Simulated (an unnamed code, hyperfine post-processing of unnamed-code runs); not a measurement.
# Al2FeS4: paramagnetic NMR shifts, part 2 of 2

Wanted: contact shifts and dipolar anisotropies of 27Al and 33S in paramagnetic Al2FeS4 at 320 K.

DFT, PBEsol+U, plane-wave PAW, default files, collinear spin, scalar-relativistic.

So far. Step 2 (Saturated spin state): Spin density in the bc plane at fractional x = 0.126, with atoms of S and Al within 0.2 Å of it.

In doubt: warnings of the run leave room for a lower electronic state (unnamed code), so energies may not be the lowest and differences between runs may mislead.

### 3. One ion reversed at a time

Above the ordering point the moments are not free: their couplings set the Weiss constant, which scales every shift. Reversing one ion measures these couplings, and shows at once how much of each shift that ion sends.

Input file input.yaml:

```yaml
crystal:
  lattice:
    - [-3.55876986, 6.16397022, 0.0]
    - [-3.55876987, 0.0, 0.0]
    - [-1.77938493, 1.02732837, 11.94052633]
  atoms:
    - { symbol: Fe, position: [0.0, 0.0, 0.0], spin: -3.4 }
    - { symbol: Fe, position: [0.5, 0.0, 0.0], spin: 3.4 }
    - { symbol: S, position: [0.1481229696, 0.2962358347, 0.1112823914] }
    - { symbol: S, position: [0.6481229696, 0.2962358347, 0.1112823914] }
    - { symbol: S, position: [0.3518770304, 0.7037641653, 0.8887176086] }
    - { symbol: S, position: [0.8518770304, 0.7037641653, 0.8887176086] }
    - { symbol: S, position: [0.4449834884, 0.8665205002, 0.3769920229] }
    - { symbol: S, position: [0.9449834884, 0.8665205002, 0.3769920229] }
    - { symbol: S, position: [0.0550165116, 0.1334794998, 0.6230079771] }
    - { symbol: S, position: [0.5550165116, 0.1334794998, 0.6230079771] }
    - { symbol: Al, position: [0.3738825479, 0.772043078, 0.7081487482] }
    - { symbol: Al, position: [0.8738825479, 0.772043078, 0.7081487482] }
    - { symbol: Al, position: [0.1261174521, 0.227956922, 0.2918512518] }
    - { symbol: Al, position: [0.6261174521, 0.227956922, 0.2918512518] }
magnetization:
  spin_polarized: true
kpoints:
  mp_grid: { grid: [7, 7, 7] }
scf:
  lower_state_search: "off"
  occupations: { method: fermi_dirac, width: 0.02 }
hamiltonian:
  xc: pbesol
  hubbard: [{ species: Fe, l: d, u_eff: 4 }]
output:
  efg:
    contact_densities: true
    quadrupole_moments_barn: { S: -0.0694, Al: 0.1466 }
  forces: false
```

Run with:

```bash
$ dft run input.yaml --threads 4 --pin off --max-ram 8192MiB --backend cpu --events-out ev --progress --plain --runs-dir out
```

Log:

```text
[a pick of lines, long numbers rounded; other set-up, energy and force rows are left out]
[...]
atom   1  Fe V_zz =   +18.657911   η = 0.5029   by run symmetry: allowed
[...]
atom   2  Fe V_zz =   +18.657911   η = 0.5029   by run symmetry: allowed
[...]
atom   3  S  V_zz =    +7.232152   η = 0.1030   by run symmetry: allowed   C_q = -12.1362 MHz
[...]
atom   4  S  V_zz =    +7.232152   η = 0.1030   by run symmetry: allowed   C_q = -12.1362 MHz
[...]
atom   5  S  V_zz =    +7.232152   η = 0.1030   by run symmetry: allowed   C_q = -12.1362 MHz
[...]
atom   6  S  V_zz =    +7.232152   η = 0.1030   by run symmetry: allowed   C_q = -12.1362 MHz
[...]
atom   7  S  V_zz =    -5.329210   η = 0.0168   by run symmetry: allowed   C_q = +8.9429 MHz
[...]
atom   8  S  V_zz =    -5.329210   η = 0.0168   by run symmetry: allowed   C_q = +8.9429 MHz
[...]
atom   9  S  V_zz =    -5.329210   η = 0.0168   by run symmetry: allowed   C_q = +8.9429 MHz
[...]
atom  10  S  V_zz =    -5.329210   η = 0.0168   by run symmetry: allowed   C_q = +8.9429 MHz
[...]
atom  11  Al V_zz =    -2.547486   η = 0.0158   by run symmetry: allowed   C_q = -9.0303 MHz
[...]
atom  12  Al V_zz =    -2.547486   η = 0.0158   by run symmetry: allowed   C_q = -9.0303 MHz
[...]
atom  13  Al V_zz =    -2.547486   η = 0.0158   by run symmetry: allowed   C_q = -9.0303 MHz
[...]
atom  14  Al V_zz =    -2.547486   η = 0.0158   by run symmetry: allowed   C_q = -9.0303 MHz
[...]
--- Band table (eV; the first three rows and the last of 200) ---
[...]
Occupation matrices written to <dir>
```

Wall time 7.4 min (4 threads of Arm Neoverse V1, shared host); peak memory 4.6 GiB; 29 min of CPU time.

The parallel state has -18083.1872 eV at zero smearing. Each flip reverses one ion with all its periodic images. It gives an energy and, by half the change of the contact field, the share of that set of ions in each shift at 320 K (ppm; atoms of one site can get unlike shares):

```tsv
atom reversed	energy (eV)	change (meV)	Al	S(1)	S(2)
Fe1	-18083.1975	-10.3	1700 / 2940	21800 / 41300	556 / 1100
```

In mean-field theory Θ = ΔE (S + 1) / (6 S k_B): Θ = -30 K. Couplings between an ion and its own images are missing, and in this cell images lie no farther than 1.2 times the shortest distance between magnetic ions, so couplings that may matter are lost and this Θ is not relied on. Θ = 0 is used for the shifts.

### 4. Other levels of theory

Spin transfer to the ligands hangs on how far the functional delocalises the open shell, so other levels show how much the fields depend on it.

Contact fields (T) with all moments parallel; times on 4 threads of Arm Neoverse V1, shared host. Each level takes the cutoff that its files ask for.

```tsv
level	moment (μB)	time	Al	S(1)	S(2)
PBEsol +U Fe 4 eV	8.00	12 min	1.11	15.0	0.394
PBEsol +U Fe 5.3 eV (in doubt)	8.00	4 min	1.000	13.9	0.355
r2SCAN	8.00	4.1 min	-0.0756	19.7	0.448
```

Not finished: HSE06 (timeout after 26 min).

### 5. From fields to shifts

The shift is δ = B · g μB (S + 1) / (3 k_B (T − Θ)) with g = 2; at 320 K and Θ = 0 K one tesla gives 4198 ppm. The anisotropy is a sum over point dipoles on the Fe ions, scaled alike; on atoms bound to Fe, spin in their own p shell adds an anisotropy that this leaves out.

```tsv
site	nucleus	δ_iso (ppm)	with the calculated Θ	reduced anisotropy (ppm)	asymmetry
Al	27Al	4640	4240	952	0.00
S(1)	33S	63100	57700	-1510	0.00
S(2)	33S	1650	1510	1010	0.00
```

The reduced anisotropy is δ_zz − δ_iso, with zz the principal value farthest from δ_iso. The Weiss constant adds its own doubt: exchange couplings from semilocal functionals with a U can miss even their sign, and a Θ lower by 100 K would lower every shift by 24 %.

27Al MAS at 7.05 T (78.3 MHz), 40 kHz, 320 K; contact and dipolar shift alone, no orbital or quadrupolar part; lines under 1.5 % of the strongest are left out. Lines of the NMR spectrum (strongest = 100):

```tsv
position (ppm)	label	intensity
3618.5	Al -2	2.6
4129.5	Al -1	35
4640.5	Al centre	100
5151.5	Al +1	20
5662.5	Al +2	9.1
```

### 6. Results

```yaml
spin_of_fe: 2.00
weiss_constant_mean_field_rough_not_used: -30 K
27al_contact_shift_at_320_k_theta_0_k: 4640 ppm
33s_contact_shift_at_320_k_theta_0_k: 63100, 1650 ppm
```

At 320 K the Fe moments shift 27Al on Al by 4640 ppm, 33S on S(1) by 63100 ppm and 33S on S(2) by 1650 ppm, scaled with a pure Curie law. No measured Weiss constant is at hand, and the one from single flips is too rough to scale with, so the shifts are given for a pure Curie law; each 30 K of Θ would move them by about 9 %. The flip reverses only 4 of the 6 nearest couplings; if all are alike and farther ones are small, Θ would be near -45 K, and at 320 K every shift would be 0.88 times the value at Θ = 0. The calculated Θ of -30 K would multiply them by 0.91. Over the levels shown that keep the moment and carry no mark, the field at Al runs from -0.0756 T (r2SCAN) to 1.11 T (PBEsol +U Fe 4 eV); among the sites in the table it changes sign at Al. On Al the levels differ even in sign, so neither size nor sign of that shift is settled. All this holds only well above the ordering temperature and the strongest exchange, neither of which is computed. The orbital (chemical) shift and the pseudocontact shift from g anisotropy are not included. The moment is taken as spin only; Fe in this state can carry an orbital part, which raises the real effective moment. For anions bound to the magnetic ion the point-dipole anisotropy lacks the spin in their own p orbitals, and their lines are broad and relax fast. The dipole sum is for a spherical crystallite; bulk susceptibility, which broadens real lines, and quadrupolar couplings are left out.

[Logs are printed without paths, hosts, clocks, repeated set-up lines and the standing remarks that a program may print on its own settings, such as how far it seeks lower states.]

[Hosts, paths, dates, database ids (printed as entryN), source tags and the programs' standing remarks are cut or masked in the printed files.]
